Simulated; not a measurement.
# Collinear magnetic orders of hypothetical GdPt2Pb2

Aim: find out whether hypothetical GdPt2Pb2 carries moments, and which collinear order costs least.

Calculated with an electronic-structure code; PBE with U = 6 eV on Gd f; plane-wave spin-polarised DFT, collinear, default PAW files, relaxation of atoms and cell.

## Step 1: The structure

It takes space group I4/mmm (No. 139, tetragonal). The conventional cell has a = 4.394 Å, b = 4.394 Å, c = 10.493 Å, α = 90.00°, β = 90.00°, γ = 90.00°. Gd has 8 Pb at 3.35 Å and 8 Pt at 3.42 Å nearest. Pb has 1 Pb at 2.52 Å and 4 Pt at 2.59 Å and 4 Gd at 3.35 Å nearest. Nearest to Pt lie 4 Pb at 2.59 Å and 4 Pt at 3.11 Å and 4 Gd at 3.42 Å. invented: GdGe2Pd2 (I4/mmm) with Pt for Pd, Pb for Ge. Farther neighbours are not listed.

Structure file:

```cif
data_structure
_symmetry_space_group_name_H-M 'P 1'
_symmetry_Int_Tables_number 1
_cell_length_a 6.0975
_cell_length_b 6.0975
_cell_length_c 6.0975
_cell_angle_alpha 137.763
_cell_angle_beta 137.763
_cell_angle_gamma 61.266
_cell_volume 101.29
loop_
_atom_site_label
_atom_site_type_symbol
_atom_site_fract_x
_atom_site_fract_y
_atom_site_fract_z
_atom_site_occupancy
Gd1 Gd 0.00000 0.00000 0.00000 1
Pb2 Pb 0.61991 0.61991 0.00000 1
Pb3 Pb 0.38009 0.38009 0.00000 1
Pt4 Pt 0.25000 0.75000 0.50000 1
Pt5 Pt 0.75000 0.25000 0.50000 1
```

## Step 2: Coarse relaxation

Lattice and positions are set free, within the symmetry that the program keeps.

Contents of input.yaml:

```yaml
crystal:
  lattice:
    - [-2.19693, 2.19693, 5.246587]
    - [2.19693, -2.19693, 5.246587]
    - [2.19693, 2.19693, -5.246587]
  atoms:
    - { symbol: Gd, position: [0.0, 0.0, 0.0], spin: 7.0 }
    - { symbol: Pb, position: [0.61991135, 0.61991135, 0.0] }
    - { symbol: Pb, position: [0.38008865, 0.38008865, 0.0] }
    - { symbol: Pt, position: [0.25, 0.75, 0.5] }
    - { symbol: Pt, position: [0.75, 0.25, 0.5] }
magnetization:
  spin_polarized: true
kpoints:
  mp_grid: { grid: [10, 10, 10] }
hamiltonian:
  xc: pbe
  hubbard: { sites: [{ species: Gd, l: f, u_eff: 6.0 }] }
scf:
  occupations: { method: fermi_dirac, width: 0.05 }
  lower_state_search: "off"
relax:
  adjacent_minimum: "off"
  f_tol: 0.05
  max_steps: 40
  cell: { stress_tol: 0.5 }
```

Launch:

```
dft run input.yaml --threads 2 --pin off --max-ram 5120MiB --backend cpu --events-out ev --progress --plain --runs-dir out
```

Numbers of over 12 decimals in the logs are rounded to 6 here.

The program printed:

```text
Gd: projections on atomic orbitals take those of the free atom [Kr 4d10] 4f7 5s2 5p6 5d1 6s2, of charge +0.00 (hamiltonian.pseudopotentials.projection_atoms); the dataset's partial waves leave at most 2.5e-4 of an orbital's norm unspanned inside its sphere
Pb: projections on atomic orbitals take those of the free atom [Xe 4f14] 5d10 6s2 6p2, of charge +0.00 (hamiltonian.pseudopotentials.projection_atoms); the dataset's partial waves leave at most 2.1e-5 of an orbital's norm unspanned inside its sphere
Pt: projections on atomic orbitals take those of the free atom [Kr 4d10 4f14] 5s2 5p6 5d9 6s1, of charge +0.00 (hamiltonian.pseudopotentials.projection_atoms); the dataset's partial waves leave at most 9.1e-5 of an orbital's norm unspanned inside its sphere
Engine: dft, aarch64-unknown-linux-gnu
Pseudopotentials: kind: paw
Pseudopotential: Gd, paw, valence charge 18, recommended cutoff 420 eV (normal), Gd.paw
Pseudopotential: Pb, paw, valence charge 14, recommended cutoff 420 eV (normal), Pb.paw
Pseudopotential: Pt, paw, valence charge 18, recommended cutoff 420 eV (normal), Pt.paw
Functional definition: PBE
  parameter kappa = 0.804
  parameter beta = 0.066725
  exchange = pbe_x(kappa = kappa, mu = beta*pi^2/3)
  correlation = pbe_c(beta = beta)
Crystal: 5 atoms, lattice volume = 101.291 Å³
Basis set: ecut = 420 eV, 1993 PW (Γ), exchange–correlation on 90×90×90 points (8 copies of the dense FFT grid, shifted against one another)
Bands: 54, of which v1, the nominal top of the filled ones, is band 41 counted from 1 (40 counted from 0)
Symmetry: 16 space group operations
Space group: I4/mmm (ITA 139), of the structure as read, at distance tolerance 4.7e-5 Å
Magnetic group: BNS 139.531 (UNI 1191), of the structure as read, at distance tolerance 4.7e-5 Å
k-points: 102 of 1000
Non-local potential: Gd, projectors of the file, l = 0: 3, l = 1: 2, l = 2: 2, l = 3: 3
Non-local potential: Pb, projectors of the file, l = 0: 2, l = 1: 2, l = 2: 2, l = 3: 2
Non-local potential: Pt, projectors of the file, l = 0: 3, l = 1: 2, l = 2: 2, l = 3: 1
PAW form: soft (Blöchl's): semilocal exchange-correlation on the pseudo side does not see the compensation charge
PAW one-centre angular grid: Gd, 590 points (default); XC on 64 Gauss nodes
PAW one-centre angular grid: Pb, 590 points (default); XC on 64 Gauss nodes
PAW one-centre angular grid: Pt, 590 points (default); XC on 64 Gauss nodes
Initial density: superposition of atomic densities (chi_scale 0.1, normalization cell, long waves kept (reshape's long-wave potential 0.00 eV rms))
Starting moments: Σ|m| = 7 μB on 1 of 5 sites
Initial wavefunctions: pseudopotential atomic-orbital guess
Functional: x = pbe(κ = 0.804, μ = 0.219515), c = pbe(β = 0.066725)
SCF iter   1: F=—  HF=-58194.958400 eV  |F-HF|=—  |Δ(HF+E_count)|=         —  Δρ=2.18e-1 (↑1.72e-1 ↓2.18e-1)  dr2=2.47e2  dr2_m=2.97e0  M=3.736 μB ∫|m|=4.141 μB  β_m=0.30  ethr=3.10e-3  ⟨swp⟩=6.7  Hψ=43244  notcnv=0  defer=28
preconditioner: auto → Kerker (q_TF=auto, 2.634 Å⁻¹)  [metal: Δε(μ)=0.000 eV  Ē_g=12.484 eV  σ=0.050 eV  W_gap=0.00  n_scr=32 (ndim 8)  ℏωp=29.5 eV  f_vac=0.000  D(μ)=28.30/eV (n_scr^D=582)]
spin=Collinear: Kerker preconditioning applied to the charge; magnetization (m = ρ↑ − ρ↓) channel mixes plain (no charge-response kernel on spin).
SCF iter   2: F=—  HF=-58205.038536 eV  |F-HF|=—  |Δ(HF+E_count)|=    1.01e1  Δρ=2.14e-1 (↑1.97e-1 ↓2.14e-1)  dr2=1.59e2  dr2_m=1.15e0  M=4.707 μB ∫|m|=4.817 μB  β_m=0.30  ethr=3.10e-3  ⟨swp⟩=6.0  Hψ=29306  notcnv=1  defer=693
SCF iter   3: F=—  HF=-58187.922612 eV  |F-HF|=—  |Δ(HF+E_count)|=    1.71e1  Δρ=1.79e-1 (↑1.29e-1 ↓1.79e-1)  dr2=2.39e0  dr2_m=2.18e1  M=7.422 μB ∫|m|=7.525 μB  β_m=1.00  ethr=3.10e-3  ⟨swp⟩=4.5  Hψ=29415  notcnv=0  defer=663
[...]
relax step   4: F+E_penalty+E_count = -58192.10231980 eV  Δ(F+E_penalty+E_count) = -6.124e-2 eV  max|allowed force component| = 1.674e-1 eV/Å  Δτ_max = 0.0446 Å  P = -0.354 GPa  Ω = 125.282 Å³  energy of the carried Pulay correction = -6.737e-3 eV  (9 SCF iters, dr2 threshold 5.00e-7 eV, accepted)
[...]
relax step   6: F+E_penalty+E_count = -58192.15418848 eV  Δ(F+E_penalty+E_count) = -1.999e-2 eV  max|allowed force component| = 3.000e-2 eV/Å  Δτ_max = 0.0418 Å  P = -0.880 GPa  Ω = 126.640 Å³  energy of the carried Pulay correction = -7.076e-3 eV  (7 SCF iters, dr2 threshold 5.00e-7 eV, accepted)
[...]
relax step   8: F+E_penalty+E_count = -58192.18996264 eV  Δ(F+E_penalty+E_count) = -3.123e-2 eV  max|allowed force component| = 1.662e-2 eV/Å  Δτ_max = 0.0000 Å  P = +0.690 GPa  Ω = 125.028 Å³  stress off target by 8.99e-1 GPa  SCF on the basis re-selected at this cell (its energy is not comparable with the rows above)  (7 SCF iters)
[...]
relax step  10: F+E_penalty+E_count = -58192.19754180 eV  Δ(F+E_penalty+E_count) = -2.482e-4 eV  max|allowed force component| = 5.920e-3 eV/Å  Δτ_max = 0.0000 Å  P = +0.163 GPa  Ω = 126.011 Å³  stress off target by 2.14e-1 GPa  SCF on the basis re-selected at this cell (its energy is not comparable with the rows above)  (4 SCF iters)
basis re-selected at this cell: Δ(F+E_penalty+E_count) = -2.482e-4 eV, ΔP = -0.003 GPa vs the last step (what re-selecting the basis moved, of the pressure what is left beyond the Pulay correction that the steps carried, after the strain that the cell walked since its last selection, with what the two solves' SCF thresholds leave and, on support functions, any second-order correction that the steps lacked; it is no m [...]
SCF converged after 4 iterations
Magnetization: 7.3606 μB (44.6803 up, 37.3197 down)
Absolute magnetization: 7.4442 μB (∫|ρ↑−ρ↓|, with the PAW one-centre terms)
Spin contamination: 0.0313 ħ² per cell (⟨S²⟩ above its minimum at these occupations)
Per-site moments (μB) at R_I (Å): [(7.213959, 1.467836), (-0.00195984, 1.121484), (-0.00195984, 1.121484), (-0.010096, 1.121484), (-0.010096, 1.121484)]
Free energy (F): -58192.197542 eV
Harris-Foulkes:  -58192.197542 eV  (|F-HF|=1.46e-10)
Internal energy: -58192.174389 eV  (E = F + TS)
E sigma→0 (E₀):  -58192.185965 eV
Entropy (-TS):   -0.023153 eV (-4.631 meV/atom)
Fermi energy:    13.938874 eV
--- Per-component energies (eV) ---
  E_band       = -614.005963
  E_kinetic    = 2263.411316
  E_local      = -8597.590833  (includes V_loc(G=0)·N_el)
  E_nonlocal   = 1388.789381
  E_hartree    = 3420.257035
  E_xc         = -1196.241636
  E_vxc        = -1121.351227  (∫ρ·V_xc dr)
  E_hubbard    = 0.051149  (on-site DFT+U / exact-exchange correction)
  E_vhub       = -20.937499  (the Hubbard potential's part of the band-sum identity)
  E_paw        = -46178.332447  (= ΣΔE_a)
  E_vpaw       = -1366.839155  (= ΣTr[D̂ρ^β])
  E_aug_tail   = 0.000523  (compensation charges beyond the density's cutoff)
  E_ewald      = -9292.518876
  E_smearing   = -0.023153  (= −TS)
  E_closure    = 0.000000  (closes the sum)
  Σ components = -58192.197542   (vs F -58192.197542, Δ=0.00e0)
--- Forces (eV/Å), atoms counted from 1 ---
  atom   1  Gd    -0.00000000     0.00000000     0.00000000
  atom   2  Pb    -0.00000000     0.00000000     0.00592021
  atom   3  Pb     0.00000000    -0.00000000    -0.00592021
  atom   4  Pt    -0.00000000     0.00000000    -0.00000000
  atom   5  Pt     0.00000000     0.00000000     0.00000000
  max |Σ_I F_I| component: 5.20e-17 eV/Å
--- Stress (GPa, compression-positive) ---
        0.213875      -0.000000       0.000000
       -0.000000       0.213875      -0.000000
        0.000000      -0.000000       0.061771
  P = ⅓ Tr σ = 0.1632 GPa (1.632 kbar)
Occupation matrices written to <dir>
--- Relaxed structure (8 steps of the walk, 8 accepted, 2 SCFs on fresh bases) ---
  F+E_penalty+E_count = -58192.19754180 eV   max|allowed force component| = 5.920e-3 eV/Å   (the final SCF, on the basis selected at the relaxed cell)
  cell:  # Å, volume = 126.0106 Å³
    - [-2.488533, 2.488533, 5.086982]
    - [2.488533, -2.488533, 5.086982]
    - [2.488533, 2.488533, -5.086982]
  atoms:
    - { symbol: Gd, position: [3.9676615887093247e-19, 3.967661588709324e-19, 0] }
    - { symbol: Pb, position: [0.642383, 0.642383, 0] }
    - { symbol: Pb, position: [0.357617, 0.357617, 0] }
    - { symbol: Pt, position: [0.25, 0.75, 0.500000] }
    - { symbol: Pt, position: [0.75, 0.25, 0.500000] }
```

The job ended after 5.3 min (2 threads of Arm Neoverse V2, shared host; peak memory 1.5 GiB; 10 min of CPU time).

The steps of the relaxation:

| step | energy less that of the first step (eV) | largest force component (eV/Å) | pressure (GPa) | volume (Å³) |
| --- | --- | --- | --- | --- |
| 1 | 0.0000 | 1.6830 | 27.60 | 101.29 |
| 2 | -1.5190 | 0.1644 | 7.40 | 115.23 |
| 3 | -1.7213 | 0.3976 | 1.73 | 121.68 |
| 4 | -1.7825 | 0.1673 | -0.35 | 125.28 |
| 5 | -1.8144 | 0.0556 | -1.16 | 126.93 |
| 6 | -1.8344 | 0.0300 | -0.88 | 126.64 |
| 7 | -1.8390 | 0.0177 | 0.16 | 125.03 |
| 8* | -1.8702 | 0.0166 | 0.69 | 125.03 |
| 9 | -1.8775 | 0.0058 | 0.17 | 126.01 |
| 10* | -1.8778 | 0.0059 | 0.16 | 126.01 |

Relaxation steps marked * repeat the geometry before them on a plane-wave basis chosen anew for their cell, so energy and pressure can jump there.

The run keeps the 16 symmetry operations that it works with, so distortions that break them were not tested.

| cell as run | before | after | change |
| --- | --- | --- | --- |
| a (Å) | 6.098 | 6.186 | +1.4 % |
| b (Å) | 6.098 | 6.186 | +1.4 % |
| c (Å) | 6.098 | 6.186 | +1.4 % |
| α (°) | 137.76 | 132.56 | -3.8 % |
| β (°) | 137.76 | 132.56 | -3.8 % |
| γ (°) | 61.27 | 69.35 | +13.2 % |
| volume (Å³/atom) | 20.26 | 25.20 | +24.4 % |

The atoms that moved most (Å, as changes of fractional coordinates times the final cell):

| atom | dx | dy | dz | length |
| --- | --- | --- | --- | --- |
| Pb2 | 0.000 | 0.000 | 0.229 | 0.229 |
| Pb3 | 0.000 | 0.000 | -0.229 | 0.229 |

The relaxation ends with a largest force component of 0.0059 eV/Å and a pressure of 0.16 GPa.

## Step 3: Relaxation

This relaxation starts from the cell in which the run before ended, with a plane-wave basis chosen for that cell.

input.yaml, the sections that differ from step 2:

```yaml
crystal:
  lattice:
    - [-2.48853292, 2.48853292, 5.08698192]
    - [2.48853292, -2.48853292, 5.08698192]
    - [2.48853292, 2.48853292, -5.08698192]
  atoms:
    - { symbol: Gd, position: [0.0, 0.0, 0.0], spin: 7.0 }
    - { symbol: Pb, position: [0.64238263, 0.64238263, 0.0] }
    - { symbol: Pb, position: [0.35761737, 0.35761737, 0.0] }
    - { symbol: Pt, position: [0.25, 0.75, 0.5] }
    - { symbol: Pt, position: [0.75, 0.25, 0.5] }
kpoints:
  mp_grid: { grid: [12, 12, 12] }
relax:
  adjacent_minimum: "off"
  f_tol: 0.01
  max_steps: 60
  cell: {}
# magnetization, hamiltonian, scf: as in step 2
```

The program printed:

```text
[...]
Crystal: 5 atoms, lattice volume = 126.011 Å³
Basis set: ecut = 420 eV, 2477 PW (Γ), exchange–correlation on 90×90×90 points (8 copies of the dense FFT grid, shifted against one another)
Bands: 54, of which v1, the nominal top of the filled ones, is band 41 counted from 1 (40 counted from 0)
Symmetry: 16 space group operations
[...]
k-points: 163 of 1728
[...]
Starting moments: Σ|m| = 7 μB on 1 of 5 sites
[...]
SCF iter   1: F=—  HF=-58195.716708 eV  |F-HF|=—  |Δ(HF+E_count)|=         —  Δρ=2.65e-1 (↑1.57e-1 ↓2.65e-1)  dr2=3.26e2  dr2_m=6.62e0  M=2.732 μB ∫|m|=3.463 μB  β_m=0.30  ethr=3.10e-3  ⟨swp⟩=6.5  Hψ=65659  notcnv=0  defer=26
[...]
SCF iter  15: F=-58192.196278 eV  HF=-58192.196278 eV  |F-HF|=2.62e-9  |Δ(HF+E_count)|=   4.63e-9  Δρ=6.70e-7 (↑6.70e-7 ↓6.04e-7)  dr2=2.91e-9  dr2_m=3.17e-11  M=7.386 μB ∫|m|=7.454 μB  ethr=1.22e-10  ⟨swp⟩=4.4  Hψ=56612  notcnv=0
SCF 1 converged in 15 iterations: F = -58192.196278 eV  dr2 = 2.91e-9
[...]
relax step   1: F+E_penalty+E_count = -58192.19627796 eV  Δ(F+E_penalty+E_count) = +0.000e0 eV  max|allowed force component| = 5.131e-3 eV/Å  Δτ_max = 0.0000 Å  P = +0.192 GPa  Ω = 126.011 Å³  (15 SCF iters, dr2 threshold 1.00e-7 eV, accepted)
[...]
relax step   2: F+E_penalty+E_count = -58192.19622678 eV  Δ(F+E_penalty+E_count) = +5.118e-5 eV  max|allowed force component| = 8.337e-3 eV/Å  Δτ_max = 0.0038 Å  P = -0.173 GPa  Ω = 126.630 Å³  energy of the carried Pulay correction = -1.437e-4 eV  (6 SCF iters, dr2 threshold 1.23e-7 eV, accepted)
[...]
relax step   4: F+E_penalty+E_count = -58192.19652445 eV  Δ(F+E_penalty+E_count) = -4.502e-5 eV  max|allowed force component| = 1.069e-2 eV/Å  Δτ_max = 0.0022 Å  P = +0.015 GPa  Ω = 126.338 Å³  energy of the carried Pulay correction = -7.765e-5 eV  (6 SCF iters, dr2 threshold 9.44e-9 eV, accepted)
[...]
relax step   6: F+E_penalty+E_count = -58192.19663469 eV  Δ(F+E_penalty+E_count) = -7.916e-5 eV  max|allowed force component| = 3.729e-3 eV/Å  Δτ_max = 0.0000 Å  P = +0.013 GPa  Ω = 126.338 Å³  stress off target by 2.42e-2 GPa  SCF on the basis re-selected at this cell (its energy is not comparable with the rows above)  (5 SCF iters)
[...]
SCF converged after 5 iterations
Magnetization: 7.3892 μB (44.6946 up, 37.3054 down)
Absolute magnetization: 7.4591 μB (∫|ρ↑−ρ↓|, with the PAW one-centre terms)
[...]
Per-site moments (μB) at R_I (Å): [(7.220165, 1.468002), (-0.000728525, 1.122418), (-0.000728525, 1.122418), (-0.00705441, 1.122418), (-0.00705441, 1.122418)]
Free energy (F): -58192.196635 eV
[...]
Internal energy: -58192.172262 eV  (E = F + TS)
E sigma→0 (E₀):  -58192.184448 eV
Entropy (-TS):   -0.024373 eV (-4.875 meV/atom)
Fermi energy:    13.896023 eV
[...]
--- Forces (eV/Å), atoms counted from 1 ---
  atom   1  Gd    -0.00000000    -0.00000000    -0.00000000
  atom   2  Pb     0.00000000    -0.00000000    -0.00372915
  atom   3  Pb     0.00000000    -0.00000000     0.00372915
  atom   4  Pt     0.00000000    -0.00000000     0.00000000
  atom   5  Pt     0.00000000    -0.00000000     0.00000000
  max |Σ_I F_I| component: 4.16e-17 eV/Å
--- Stress (GPa, compression-positive) ---
        0.024153       0.000000       0.000000
        0.000000       0.024153       0.000000
        0.000000      -0.000000      -0.009031
  P = ⅓ Tr σ = 0.0131 GPa (0.131 kbar)
Occupation matrices written to <dir>
--- Relaxed structure (5 steps of the walk, 5 accepted, 1 SCFs on fresh bases) ---
[...]
cell:  # Å, volume = 126.3384 Å³
    - [-2.494233, 2.494233, 5.076932]
    - [2.494233, -2.494233, 5.076932]
    - [2.494233, 2.494233, -5.076932]
  atoms:
    - { symbol: Gd, position: [0, 0, 0] }
    - { symbol: Pb, position: [0.642895, 0.642895, 0] }
    - { symbol: Pb, position: [0.357105, 0.357105, 0] }
    - { symbol: Pt, position: [0.250000, 0.75, 0.5] }
    - { symbol: Pt, position: [0.75, 0.250000, 0.5] }
```

It took 5.3 min on 2 threads; peak memory 2.2 GiB; 10 min of CPU time.

The steps of the relaxation:

| step | energy less that of the first step (eV) | largest force component (eV/Å) | pressure (GPa) | volume (Å³) |
| --- | --- | --- | --- | --- |
| 1 | 0.0000 | 0.0051 | 0.19 | 126.01 |
| 2 | 0.0001 | 0.0083 | -0.17 | 126.63 |
| 3 | -0.0002 | 0.0098 | -0.03 | 126.37 |
| 4 | -0.0002 | 0.0107 | 0.01 | 126.34 |
| 5 | -0.0003 | 0.0037 | 0.01 | 126.34 |
| 6* | -0.0004 | 0.0037 | 0.01 | 126.34 |

Relaxation steps marked * repeat the geometry before them on a plane-wave basis chosen anew for their cell, so energy and pressure can jump there.

Forces are held to the 16 operations that the run works with; a distortion that breaks them can't arise in this run.

| conventional cell, symmetrised | before | after | change |
| --- | --- | --- | --- |
| a (Å) | 4.977 | 4.988 | +0.2 % |
| b (Å) | 4.977 | 4.988 | +0.2 % |
| c (Å) | 10.174 | 10.154 | -0.2 % |
| volume (Å³/atom) | 25.20 | 25.27 | +0.3 % |

The relaxed structure:

```xyz
5
Lattice="-2.4942 2.4942 5.0769 2.4942 -2.4942 5.0769 2.4942 2.4942 -5.0769" Properties=species:S:1:pos:R:3 pbc="T T T"
Gd    0.0000    0.0000    0.0000
Pb    0.0000    0.0000    6.5279
Pb    0.0000    0.0000    3.6260
Pt    2.4942    0.0000    2.5385
Pt    0.0000    2.4942    2.5385
```

## Step 4: Start 1: ferro +

The first start has every moment pointing the same way.

input.yaml, the sections that differ from step 3:

```yaml
crystal:
  lattice:
    - [-2.49423313, 2.49423313, 5.07693201]
    - [2.49423313, -2.49423313, 5.07693201]
    - [2.49423313, 2.49423313, -5.07693201]
  atoms:
    - { symbol: Gd, position: [0.0, 0.0, 0.0], spin: 7.0 }
    - { symbol: Pb, position: [0.64289506, 0.64289506, 0.0] }
    - { symbol: Pb, position: [0.35710494, 0.35710494, 0.0] }
    - { symbol: Pt, position: [0.25, 0.75, 0.5] }
    - { symbol: Pt, position: [0.75, 0.25, 0.5] }
checkpoint:
  write: ground.run
  compress: false
  write_wavefunctions: false
  write_every: 100000
# magnetization, kpoints, hamiltonian, scf: as in step 3
# relax: removed
```

The program printed:

```text
[...]
Crystal: 5 atoms, lattice volume = 126.338 Å³
Basis set: ecut = 420 eV, 2477 PW (Γ)
Bands: 54, of which v1, the nominal top of the filled ones, is band 41 counted from 1 (40 counted from 0)
Symmetry: 16 space group operations
[...]
k-points: 163 of 1728
[...]
Starting moments: Σ|m| = 7 μB on 1 of 5 sites
[...]
SCF iter   1: F=—  HF=-58195.696390 eV  |F-HF|=—  |Δ(HF+E_count)|=         —  Δρ=2.66e-1 (↑1.57e-1 ↓2.66e-1)  dr2=3.28e2  dr2_m=6.74e0  M=2.706 μB ∫|m|=3.445 μB  β_m=0.30  ethr=3.10e-3  ⟨swp⟩=6.5  Hψ=65767  notcnv=0  defer=32
[...]
SCF iter  15: F=-58192.196635 eV  HF=-58192.196635 eV  |F-HF|=3.41e-9  |Δ(HF+E_count)|=   3.54e-9  Δρ=6.68e-7 (↑6.68e-7 ↓6.48e-7)  dr2=2.89e-9  dr2_m=3.69e-11  M=7.389 μB ∫|m|=7.458 μB  ethr=1.22e-10  ⟨swp⟩=12.5  Hψ=69224  notcnv=0
SCF 1 converged in 15 iterations: F = -58192.196635 eV  dr2 = 2.89e-9
[...]
SCF converged after 15 iterations
Magnetization: 7.3892 μB (44.6946 up, 37.3054 down)
Absolute magnetization: 7.4591 μB (∫|ρ↑−ρ↓|, with the PAW one-centre terms)
[...]
Per-site moments (μB) at R_I (Å): [(7.220165, 1.468002), (-0.000728793, 1.122418), (-0.000728793, 1.122418), (-0.00705516, 1.122418), (-0.00705516, 1.122418)]
Free energy (F): -58192.196635 eV
[...]
Internal energy: -58192.172262 eV  (E = F + TS)
E sigma→0 (E₀):  -58192.184449 eV
Entropy (-TS):   -0.024373 eV (-4.875 meV/atom)
Fermi energy:    13.896015 eV
[...]
Occupation matrices written to <dir>
```

Elapsed: 92 s, on 2 threads; peak memory 1.9 GiB; 2.9 min of CPU time.

Site moment by atom:

| atom | site moment (μB) |
| --- | --- |
| Gd1 | 7.22 |
| Pb2 | 0.00 |
| Pb3 | 0.00 |
| Pt4 | -0.01 |
| Pt5 | -0.01 |

The run ends ferromagnetic, with moments up to 7.22 μB.

[end of part 1 of 2]

[Logs and program files are shortened in this print: banners, set-up blocks, solver, clock and traceback lines can be left out without a mark of their own.]

[Logs are printed without paths, hosts, clocks, repeated set-up lines and the standing remarks that a program may print on its own settings, such as how far it seeks lower states.]

[Hosts, paths, dates, database ids (printed as entryN), source tags and the programs' standing remarks are cut or masked in the printed files.]

[Where a cell is said to come from a database of computed structures, the database is the Materials Project.]
